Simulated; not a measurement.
**The self-interstitial Si_i (4-fold void) in SiC (P6_3mc) at charge +3**

One charge state (+3) of a self-interstitial in SiC (P6_3mc), run in a cell of 108 host atoms with 1 Si put in.

Program: an electronic-structure code. Level of theory: plane-wave PAW DFT, r2SCAN and PBEsol; relaxation and single points of a defect supercell at fixed charge in a uniform background. Results are calculated unless marked as measured.

### Step 1. The structure

The cell holds 109 atoms: 55 Si and 54 C. Cell: a = 9.236 Å, b = 9.236 Å, c = 15.108 Å, α = 90.0°, β = 90.0°, γ = 120.0°. It derives from SiC (space group P6_3mc). Nearest the centre at fractional (0.667, 0.667, 0.125): Si109 at 0.00 Å, Si100 at 1.89 Å, Si88 at 1.89 Å, Si52 at 1.89 Å, Si102 at 1.89 Å, C108 at 2.18 Å, C96 at 2.18 Å, C60 at 2.18 Å. The cell carries charge +3.

Known beforehand: the electronic dielectric constant, (7.09, 7.09, 7.35), and the static one, (10.43, 10.43, 10.95), computed on the host (DFPT, PBEsol, on the r2SCAN cell), and a cell off the functional's own equilibrium shifts the ionic part.

The cell's shortest repeat is 9.2 Å.

The total moment is held at 1 μB.

### Step 2. Relaxing the atoms, r2SCAN

Each atom starts 0.05 Å or so off its site in a random direction: a symmetric start keeps its symmetry, and would miss off-centre moves and Jahn–Teller distortions. Forces are taken at one point at (¼, ¼, ¼). The cell holds 3 electrons fewer than the neutral one, with a uniform background that keeps it neutral on the whole. The electron count is odd, so at least one spin is unpaired; this run locks the moment at 1 μB.

File qp3_M1.relax/input.yaml:

```yaml
crystal:
  lattice:
    - [3.07866498, 0.0, 0.0]
    - [-1.53933249, 2.66620208, 0.0]
    - [0.0, 0.0, 15.1078644]
  atoms:
    - { symbol: Si, position: [0.33333333, 0.66666667, 0.8329854] }
    - { symbol: Si, position: [0.66666667, 0.33333333, 0.3329854] }
    - { symbol: Si, position: [0.66666667, 0.33333333, 0.66650102] }
    - { symbol: Si, position: [0.33333333, 0.66666667, 0.16650102] }
    - { symbol: Si, position: [0.0, 0.0, 0.49972248] }
    - { symbol: Si, position: [0.0, 0.0, 0.99972248] }
    - { symbol: C, position: [0.0, 0.0, 0.87436694] }
    - { symbol: C, position: [0.0, 0.0, 0.37436694] }
    - { symbol: C, position: [0.33333333, 0.66666667, 0.70799668] }
    - { symbol: C, position: [0.66666667, 0.33333333, 0.20799668] }
    - { symbol: C, position: [0.66666667, 0.33333333, 0.54152848] }
    - { symbol: C, position: [0.33333333, 0.66666667, 0.04152848] }
  supercell: [3, 3, 1]
  defects:
    - { interstitial: { symbol: Si, position: [0.666667, 0.666667, 0.124613] } }
total_charge: 3
basis:
  ecutwfc: 500
  xc_grid: 2
hamiltonian:
  xc: r2scan
  pseudopotentials: { kind: paw, paw: { folder: soft_1 } }
kpoints:
  mp_grid: { grid: [1, 1, 1], shift: [0.25, 0.25, 0.25] }
magnetization:
  spin_polarized: true
  initial_magnetization: 1
  spin_locking: { lock_magnetization: hard }
scf:
  occupations: { method: fixed }
  max_iter: 60
output:
  forces: true
  charged_corrections:
    epsilon: [7.09, 7.09, 7.35]
    static_epsilon: [10.43, 10.43, 10.95]
relax:
  f_tol: 0.02
  max_steps: 80
  random_displacement: { amplitude: 0.05, seed: 2396 }
checkpoint:
  write: "../qp3_M1.relax.run"
  compress: false
  write_wavefunctions: true
  write_every: 100000
```

Command:

```
$ dft run input.yaml --threads 4 --pin off --max-ram 15073MiB --backend cpu --events-out ev --progress --plain --runs-dir out
```

Numbers of over 12 decimals in the logs are rounded to 6 here.

Output:

```text
[... repeated set-up lines and file paths are left out, and long positions are rounded to six places ...]
Warning: This run holds its total moment fixed (magnetization.spin_locking.lock_magnetization: hard) and mixes its density by anderson or broyden (scf.mixing.algorithm, typed or taken by auto). [...]
Engine: dft, aarch64-unknown-linux-gnu
Pseudopotentials: kind: paw
Pseudopotential: Si, paw, valence charge 4, recommended cutoff 500 eV (meta_gga), soft_1/Si.paw
Pseudopotential: C, paw, valence charge 4, recommended cutoff 500 eV (meta_gga), soft_1/C.paw
Functional definition: r2SCAN
  parameter k0 = 0.174
  parameter k1 = 0.065
  parameter a1 = 4.9479
  exchange = r2scan_x(k0 = k0, k1 = k1, a1 = a1)
  correlation = r2scan_c
Crystal: 109 atoms, lattice volume = 1116.095 Å³
Basis set: ecut = 500 eV, 28399 PW (Γ), exchange–correlation on 144×144×240 points (8 copies of the dense FFT grid, shifted against one another)
Bands: 326, of which v1, the nominal top of the filled ones, is band 217 counted from 1 (216 counted from 0)
Symmetry: 1 space group operations
k-points: 1
Non-local potential: Si, projectors of the file, l = 0: 2, l = 1: 2, l = 2: 1
Non-local potential: C, projectors of the file, l = 0: 2, l = 1: 2, l = 2: 1
PAW form: soft (Blöchl's): semilocal exchange-correlation on the pseudo side does not see the compensation charge
PAW frozen core: Si, regenerated for the run's functional (the file was generated under x = pbe(κ = 0.804, μ = 0.219515), c = pbe(β = 0.066725))
PAW frozen core: C, regenerated for the run's functional (the file was generated under x = pbe(κ = 0.804, μ = 0.219515), c = pbe(β = 0.066725))
PAW one-centre angular grid: Si, 302 points (default); XC on 160 Gauss nodes
PAW one-centre angular grid: C, 302 points (default); XC on 219 of its mesh's 2255 points in the sphere
Initial density: superposition of atomic densities (chi_scale 0.1, normalization cell)
Starting moments: Σ|m| = 1 μB on 109 of 109 sites
Initial wavefunctions: pseudopotential atomic-orbital guess
Functional: x = r2scan, c = r2scan; τ floored in thin density (d = 2e-4 eV/Å³)
SCF iter   1: F=—  HF=-48863.599762 eV  |F-HF|=—  |Δ(HF+E_count)|=         —  Δρ=7.29e-2 (↑7.29e-2 ↓7.29e-2)  dr2=2.99e2  dr2_τ=7.44e0  dr2_m=4.07e-2  M=1.000 μB ∫|m|=1.011 μB  β_m=1.20  ethr=3.10e-3  ⟨swp⟩=6.0  Hψ=2232  notcnv=0  defer=214
preconditioner: auto → Resta (q_TF=auto, 2.330 Å⁻¹)  ε∞=3.8  [insulator: Δε(μ)=1.780 eV  Ē_g=13.731 eV  n_scr=244 (ndim 8)  ℏωp=23.1 eV  f_vac=0.000  ε∞_Penn≈3.8]
spin=Collinear: Resta preconditioning applied to the charge; magnetization (m = ρ↑ − ρ↓) channel mixes plain (no charge-response kernel on spin).
SCF iter   2: F=—  HF=-48804.346353 eV  |F-HF|=—  |Δ(HF+E_count)|=    5.93e1  Δρ=4.23e-2 (↑4.23e-2 ↓4.22e-2)  dr2=9.69e1  dr2_τ=4.07e-1  dr2_m=6.98e-4  M=1.000 μB ∫|m|=1.119 μB  β_m=1.20  ethr=3.10e-3  ⟨swp⟩=3.0  Hψ=1121  notcnv=0  defer=213  κ⁻¹=1.0e0(r=1)
SCF iter   3: F=—  HF=-48786.245561 eV  |F-HF|=—  |Δ(HF+E_count)|=    1.81e1  Δρ=1.59e-2 (↑1.59e-2 ↓1.59e-2)  dr2=8.24e0  dr2_τ=3.55e-2  dr2_m=7.81e-4  M=1.000 μB ∫|m|=1.173 μB  β_m=1.20  ethr=3.10e-3  ⟨swp⟩=3.0  Hψ=1115  notcnv=0  defer=214  κ⁻¹=5.9e-2(r=2)
SCF iter   4: F=—  HF=-48786.912383 eV  |F-HF|=—  |Δ(HF+E_count)|=   6.67e-1  Δρ=1.06e-2 (↑1.06e-2 ↓1.06e-2)  dr2=3.02e0  dr2_τ=1.51e-2  dr2_m=1.26e-4  M=1.000 μB ∫|m|=1.159 μB  β_m=1.20  ethr=1.90e-3  ⟨swp⟩=3.0  Hψ=771  notcnv=0  defer=215  κ⁻¹=4.6e-3(r=3)
SCF iter   5: F=—  HF=-48787.388997 eV  |F-HF|=—  |Δ(HF+E_count)|=   4.77e-1  Δρ=1.86e-3 (↑1.80e-3 ↓1.86e-3)  dr2=1.80e-1  dr2_τ=9.05e-4  dr2_m=2.33e-4  M=1.000 μB ∫|m|=1.138 μB  β_m=1.20  ethr=6.97e-4  ⟨swp⟩=4.0  Hψ=885  notcnv=0  defer=215  κ⁻¹=1.1e-4(r=4)
SCF iter   6: F=—  HF=-48787.390799 eV  |F-HF|=—  |Δ(HF+E_count)|=   1.80e-3  Δρ=6.39e-4 (↑6.39e-4 ↓6.36e-4)  dr2=1.75e-2  dr2_τ=2.99e-4  dr2_m=2.97e-4  M=1.000 μB ∫|m|=1.142 μB  β_m=1.20  ethr=4.15e-5  ⟨swp⟩=4.0  Hψ=849  notcnv=0  defer=215  κ⁻¹=4.7e-5(r=5)
SCF iter   7: F=—  HF=-48787.394124 eV  |F-HF|=—  |Δ(HF+E_count)|=   3.32e-3  Δρ=4.25e-4 (↑4.25e-4 ↓4.25e-4)  dr2=5.07e-3  dr2_τ=2.70e-5  dr2_m=3.61e-6  M=1.000 μB ∫|m|=1.139 μB  β_m=1.20  ethr=4.04e-6  ⟨swp⟩=2.0  Hψ=774  notcnv=0  defer=215  κ⁻¹=5.5e-6(r=6)
SCF iter   8: F=—  HF=-48787.394898 eV  |F-HF|=—  |Δ(HF+E_count)|=   7.75e-4  Δρ=1.89e-4 (↑1.87e-4 ↓1.89e-4)  dr2=8.92e-4  dr2_τ=7.00e-6  dr2_m=1.87e-5  M=1.000 μB ∫|m|=1.139 μB  β_m=1.20  ethr=1.17e-6  ⟨swp⟩=2.5  Hψ=927  notcnv=0  defer=215  κ⁻¹=2.9e-6(r=7)
SCF iter   9: F=—  HF=-48787.395412 eV  |F-HF|=—  |Δ(HF+E_count)|=   5.14e-4  Δρ=3.96e-5 (↑3.96e-5 ↓3.91e-5)  dr2=6.85e-5  dr2_τ=2.74e-7  dr2_m=7.20e-7  M=1.000 μB ∫|m|=1.139 μB  β_m=1.20  ethr=2.06e-7  ⟨swp⟩=2.5  Hψ=930  notcnv=0  defer=215  κ⁻¹=3.4e-7(r=8)
SCF iter  10: F=—  HF=-48787.395419 eV  |F-HF|=—  |Δ(HF+E_count)|=   7.06e-6  Δρ=1.86e-5 (↑1.84e-5 ↓1.86e-5)  dr2=1.15e-5  dr2_τ=7.17e-8  dr2_m=1.86e-7  M=1.000 μB ∫|m|=1.139 μB  β_m=1.20  ethr=1.58e-8  ⟨swp⟩=2.0  Hψ=821  notcnv=0  defer=215  κ⁻¹=1.6e-7(r=8)
SCF iter  11: F=-48787.395416 eV  HF=-48787.395417 eV  |F-HF|=6.01e-7  |Δ(HF+E_count)|=   2.20e-6  Δρ=9.69e-6 (↑9.69e-6 ↓9.67e-6)  dr2=2.82e-6  dr2_τ=1.79e-8  dr2_m=2.21e-8  M=1.000 μB ∫|m|=1.139 μB  ethr=2.31e-9  ⟨swp⟩=3.5  Hψ=1527  notcnv=0
SCF 1 converged in 11 iterations: F = -48787.395416 eV  dr2 = 2.82e-6
  greatest PAW one-centre occupation: 0.892 electrons in one spin orbital (limit 2), on the Si atom at site 108 (counted from 0), in its partial waves of l = 0
relax step   1: F+E_penalty+E_count = -48787.39541638 eV  Δ(F+E_penalty+E_count) = +0.000e0 eV  max|allowed force component| = 1.288e1 eV/Å  Δτ_max = 0.0000 Å  (11 SCF iters, dr2 threshold 1.00e-5 eV, accepted)
[... the SCF cycles and remarks between the steps are left out from here to the last step ...]
relax step   2: F+E_penalty+E_count = -48796.11231918 eV  Δ(F+E_penalty+E_count) = -8.717e0 eV  max|allowed force component| = 3.683e0 eV/Å  Δτ_max = 0.1992 Å  (8 SCF iters, dr2 threshold 1.00e-4 eV, accepted)
relax step   3: F+E_penalty+E_count = -48797.62949546 eV  Δ(F+E_penalty+E_count) = -1.517e0 eV  max|allowed force component| = 5.657e-1 eV/Å  Δτ_max = 0.2000 Å  (8 SCF iters, dr2 threshold 1.00e-4 eV, accepted)
relax step   4: F+E_penalty+E_count = -48797.80846281 eV  Δ(F+E_penalty+E_count) = -1.790e-1 eV  max|allowed force component| = 4.845e-1 eV/Å  Δτ_max = 0.2000 Å  (8 SCF iters, dr2 threshold 2.00e-5 eV, accepted)
[...]
SCF iter   2: F=—  HF=-48800.002291 eV  |F-HF|=—  |Δ(HF+E_count)|=   1.72e-5  Δρ=8.20e-5 (↑8.19e-5 ↓8.20e-5)  dr2=3.27e-4  dr2_τ=3.59e-7  dr2_m=1.22e-8  M=1.000 μB ∫|m|=1.176 μB  β_m=1.20  ethr=1.63e-7  ⟨swp⟩=1.5  Hψ=669  notcnv=0  defer=215  κ⁻¹=1.0e0(r=1)
SCF iter   3: F=—  HF=-48800.002212 eV  |F-HF|=—  |Δ(HF+E_count)|=   7.82e-5  Δρ=3.91e-5 (↑3.91e-5 ↓3.91e-5)  dr2=6.78e-5  dr2_τ=1.56e-7  dr2_m=7.27e-9  M=1.000 μB ∫|m|=1.176 μB  β_m=1.20  ethr=7.55e-8  ⟨swp⟩=2.0  Hψ=687  notcnv=0  defer=210  κ⁻¹=1.9e-1(r=2)
SCF iter   4: F=—  HF=-48800.001759 eV  |F-HF|=—  |Δ(HF+E_count)|=   4.53e-4  Δρ=1.52e-5 (↑1.52e-5 ↓1.52e-5)  dr2=1.20e-5  dr2_τ=3.53e-8  dr2_m=1.39e-9  M=1.000 μB ∫|m|=1.176 μB  β_m=1.20  ethr=1.57e-8  ⟨swp⟩=2.0  Hψ=757  notcnv=0  defer=210  κ⁻¹=1.2e-2(r=3)
SCF iter   5: F=—  HF=-48800.001759 eV  |F-HF|=—  |Δ(HF+E_count)|=   2.14e-7  Δρ=5.91e-6 (↑5.80e-6 ↓5.91e-6)  dr2=1.26e-6  dr2_τ=6.41e-9  dr2_m=1.84e-9  M=1.000 μB ∫|m|=1.176 μB  β_m=1.20  ethr=2.78e-9  ⟨swp⟩=2.0  Hψ=724  notcnv=0  defer=210  κ⁻¹=1.2e-3(r=4)
SCF iter   6: F=—  HF=-48800.001760 eV  |F-HF|=—  |Δ(HF+E_count)|=   3.10e-7  Δρ=2.72e-6 (↑2.72e-6 ↓2.70e-6)  dr2=2.74e-7  dr2_τ=1.44e-9  dr2_m=4.78e-10  M=1.000 μB ∫|m|=1.176 μB  β_m=1.20  ethr=2.92e-10  ⟨swp⟩=2.0  Hψ=780  notcnv=0  defer=210  κ⁻¹=3.7e-4(r=5)
SCF iter   7: F=-48800.001760 eV  HF=-48800.001760 eV  |F-HF|=9.02e-9  |Δ(HF+E_count)|=   5.06e-8  Δρ=9.43e-7 (↑8.97e-7 ↓9.43e-7)  dr2=2.95e-8  dr2_τ=1.54e-10  dr2_m=2.86e-10  M=1.000 μB ∫|m|=1.176 μB  ethr=2.31e-11  ⟨swp⟩=4.0  Hψ=1801  notcnv=0
SCF 16 converged in 7 iterations: F = -48800.001760 eV  dr2 = 2.95e-8
relax step  16: F+E_penalty+E_count = -48800.00175979 eV  Δ(F+E_penalty+E_count) = -7.140e-4 eV  max|allowed force component| = 6.422e-3 eV/Å  Δτ_max = 0.0018 Å  (7 SCF iters, accepted)
NSCF: frozen V_eff on 1 k-points
the band table was solved once a step of the walk had ended and its energy, with any forces and stress, was formed, with the checks that follow a solve (3458 applications of the Hamiltonian). They found nothing against the state; [...]
iter 1 solved again at ethr=6.81e-12 eV; its pass at ethr=3.10e-3 eV (dr2=2.95e-8 eV) is discarded
SCF iter   1: F=—  HF=-48800.001760 eV  |F-HF|=—  |Δ(HF+E_count)|=         —  Δρ=9.43e-7 (↑8.98e-7 ↓9.43e-7)  dr2=2.95e-8  dr2_τ=1.54e-10  dr2_m=2.86e-10  M=1.000 μB ∫|m|=1.176 μB  β_m=1.20  ethr=6.81e-12  ⟨swp⟩=1.0  Hψ=1810  notcnv=0
SCF iter   2: F=-48800.001760 eV  HF=-48800.001760 eV  |F-HF|=6.52e-9  |Δ(HF+E_count)|=   6.34e-9  Δρ=6.84e-7 (↑6.78e-7 ↓6.84e-7)  dr2=1.60e-8  dr2_τ=7.55e-11  dr2_m=3.15e-11  M=1.000 μB ∫|m|=1.176 μB  ethr=6.81e-12  ⟨swp⟩=2.5  Hψ=1256  notcnv=0
SCF 17 converged in 2 iterations: F = -48800.001760 eV  dr2 = 1.60e-8
NSCF: frozen V_eff on 1 k-points
the band table was solved once a step of the walk had ended and its energy, with any forces and stress, was formed, with the checks that follow a solve (2131 applications of the Hamiltonian). They found nothing against the state; [...]
SCF converged after 2 iterations
Stability not checked: this state was not tested for a lower state beside it, because the mixer in use, unlike msr1, does not test its closes by its own steps (another_mixer; see scf.mixing.algorithm and scf.lower_state_search)
Magnetization: 1.0000 μB (217.0000 up, 216.0000 down)
Absolute magnetization: 1.1802 μB (∫|ρ↑−ρ↓|, with the PAW one-centre terms)
Spin contamination: 0.0027 ħ² per cell (⟨S²⟩ above its minimum at these occupations)
Per-site moments (μB) at R_I (Å): [(0.000195616, 0.771524), (0.000590448, 0.773196), (0.000115749, 0.775604), [... 106 left out ...]
Free energy (F): -48800.001760 eV
Harris-Foulkes:  -48800.001760 eV  (|F-HF|=6.52e-9)
Internal energy: -48800.001760 eV  (E = F + TS)
E sigma→0 (E₀):  -48800.001760 eV
Fermi energy:    11.609640 (↑ 11.609640, ↓ 9.390474) eV
--- Per-component energies (eV) ---
  E_band       = 1406.979878
  E_kinetic    = 7226.694451
  E_local      = -5117.939722  (includes V_loc(G=0)·N_el)
  E_nonlocal   = 2391.534929
  E_hartree    = 1747.860155
  E_xc         = -5507.494864
  E_vxc        = -6381.407910  (∫ρ·V_xc dr)
  E_paw        = -33990.584165  (= ΣΔE_a)
  E_vpaw       = -504.361243  (= ΣTr[D̂ρ^β])
  E_aug_tail   = 0.000815  (compensation charges beyond the density's cutoff)
  E_vtau       = 296.738041  (kinetic-family band-sum trace: ∫τ·v_τ [+ j·A + Jᵃ·Aᵃ] dr)
  E_ewald      = -15544.531748
  E_core_change = -5.541610  (= ΣΔE_core)
  E_smearing   = -0.000000  (= −TS)
  E_closure    = -0.000000  (closes the sum)
  E_deformation_potential = 54.919618  (in the stress; not in F)
  Σ components = -48800.001760   (vs F -48800.001760, Δ=0.00e0)
--- Forces (eV/Å), atoms counted from 1 ---
  atom   1  Si     0.00083780    -0.00022988    -0.00279030
  atom   2  Si    -0.00074589     0.00001692     0.00103039
  [... 49 atoms left out ...]
  atom  52  Si     0.00032405     0.00010143     0.00014152
  [... 7 atoms left out ...]
  atom  60  C      0.00113672     0.00174957    -0.00062115
  [... 9 atoms left out ...]
  atom  70  C     -0.00072960     0.00029149    -0.00454952
  [... 17 atoms left out ...]
  atom  88  Si    -0.00152410     0.00137404    -0.00108786
  [... 7 atoms left out ...]
  atom  96  C     -0.00195455     0.00097573    -0.00030047
  [... 3 atoms left out ...]
  atom 100  Si     0.00082575    -0.00032049    -0.00048901
  [... 1 atom left out ...]
  atom 102  Si     0.00157018    -0.00080354     0.00237571
  [... 3 atoms left out ...]
  atom 106  C     -0.00004975    -0.00065688    -0.00206016
  [... 1 atom left out ...]
  atom 108  C     -0.00063635    -0.00184580    -0.00032964
  atom 109  Si    -0.00067627     0.00010196     0.00636598
  max |Σ_I F_I| component: 5.86e-3 eV/Å
--- Charged-cell corrections in eV (Makov–Payne, q = +3.000 e, ε = [10.430, 10.430, 10.950]) ---
  F (periodic)     = -48800.001760  (uncorrected; the corrections below are reported, never added to it)
  E_corr1          = +1.498704  (monopole, q²α_M/2ε̄L, of the cell on which ε is isotropic)
  F Makov-Payne    = -48798.503055  (F + E_corr1; no measured alignment; for a localised charge, not one spread in a band: unchecked)
  no potential alignment in this run, which stands beside a crystal: run the host's input off dft write-host-input, and read the two finished runs by dft place-levels (neither reads a slab, a wire or a sheet, whose cell leaves a vacuum)
--- Band table (eV) ---
  k-point 0 ↑: bands = ["-7.9480", "-6.3502", "-6.0388", "-5.9724", [... 318 left out ...] "18.2433", "18.2656", "18.3134", "18.3456"]
  k-point 0 ↓: bands = ["-7.8606", "-6.3211", "-6.0119", "-5.9551", [... 318 left out ...] "18.2637", "18.2822", "18.3331", "18.3635"]
--- Relaxed structure (16 steps of the walk, 15 accepted, 0 SCFs on fresh bases) ---
  F+E_penalty+E_count = -48800.00175979 eV   max|allowed force component| = 6.422e-3 eV/Å
  atoms:
    - { symbol: Si, position: [0.113014, 0.220971, 0.832358] }
    - { symbol: Si, position: [0.222671, 0.110962, 0.334914] }
    [... 49 atoms left out ...]
    - { symbol: Si, position: [0.434453, 0.533478, 0.174604] }
    [... 7 atoms left out ...]
    - { symbol: C, position: [0.447325, 0.558576, 0.043332] }
    [... 9 atoms left out ...]
    - { symbol: C, position: [0.555407, 0.778149, 0.204770] }
    [... 17 atoms left out ...]
    - { symbol: Si, position: [0.779126, 0.554549, 0.167809] }
    [... 7 atoms left out ...]
    - { symbol: C, position: [0.780729, 0.552949, 0.042446] }
    [... 3 atoms left out ...]
    - { symbol: Si, position: [0.800200, 0.899236, 0.174618] }
    [... 1 atom left out ...]
    - { symbol: Si, position: [0.677617, 0.656165, 0.992070] }
    [... 3 atoms left out ...]
    - { symbol: C, position: [0.891804, 0.775715, 0.210408] }
    [... 1 atom left out ...]
    - { symbol: C, position: [0.775166, 0.886373, 0.043364] }
    - { symbol: Si, position: [0.557868, 0.775925, 0.083507] }
```

The job ended after 14 min (4 threads of Arm Neoverse V2, shared host; peak memory 5.3 GiB; 57 min of CPU time).

Step by step:

```tsv
step	energy less that of the first step (eV)	largest force component (eV/Å)
1	0.0000	12.8827
2	-8.7169	3.6834
3	-10.2341	0.5657
4	-10.4130	0.4845
5	-10.5875	1.0465
6	-10.7482	1.0237
7	-11.0050	0.6780
8	-11.3121	0.8794
9	-11.6621	1.0120
10	-12.0314	0.7807
11	-12.4546	0.5825
12	-12.5848	0.3701
13	-12.5679	0.4461
14	-12.6053	0.0649
15	-12.6056	0.0406
16	-12.6063	0.0064
```

Relaxation step 13 was tried and not accepted.

The atoms that moved most (Å, from the sites as typed, ahead of the random displacement, the mean shift of all atoms taken out):

```tsv
atom	dx	dy	dz	length
Si109	-1.510	0.872	-0.624	1.852
Si52	0.009	-0.179	0.120	0.215
Si100	0.158	0.081	0.120	0.214
Si102	0.149	-0.086	-0.118	0.209
Si64	-0.135	0.078	0.138	0.208
Si78	0.046	0.145	-0.126	0.197
Si66	-0.102	-0.111	-0.126	0.196
C72	0.061	-0.035	0.034	0.078
```

The largest force component ends at 0.0064 eV/Å, within the tolerance of 0.02 eV/Å. The energy fell by 12.61 eV, counted from the randomly displaced start.

Neighbours of Si109 at the end:

```tsv
atom	distance (Å)
C70	1.832
C72	1.840
C108	1.841
C60	1.841
Si102	2.362
Si100	2.377
Si52	2.378
Si66	2.384
Si78	2.385
Si64	2.411
```

Among the atoms that came to bonding distance: Si109–Si64 2.41 Å (from 3.61); Si109–Si66 2.38 Å (from 3.61); Si109–C72 1.84 Å (from 3.77).

(Part 1 of 2 ends here.)

[Logs are printed without paths, hosts, clocks, repeated set-up lines and the standing remarks that a program may print on its own settings, such as how far it seeks lower states.]

[Hosts, paths, dates, database ids (printed as entryN), source tags and the programs' standing remarks are cut or masked in the printed files.]

[A defect's name tells the site on which it was built; relaxed atoms can leave that site.]

[For some hosts the program warned that the k-mesh of the response run may be too coarse for force constants and the static dielectric constant; such warnings are not shown here.]
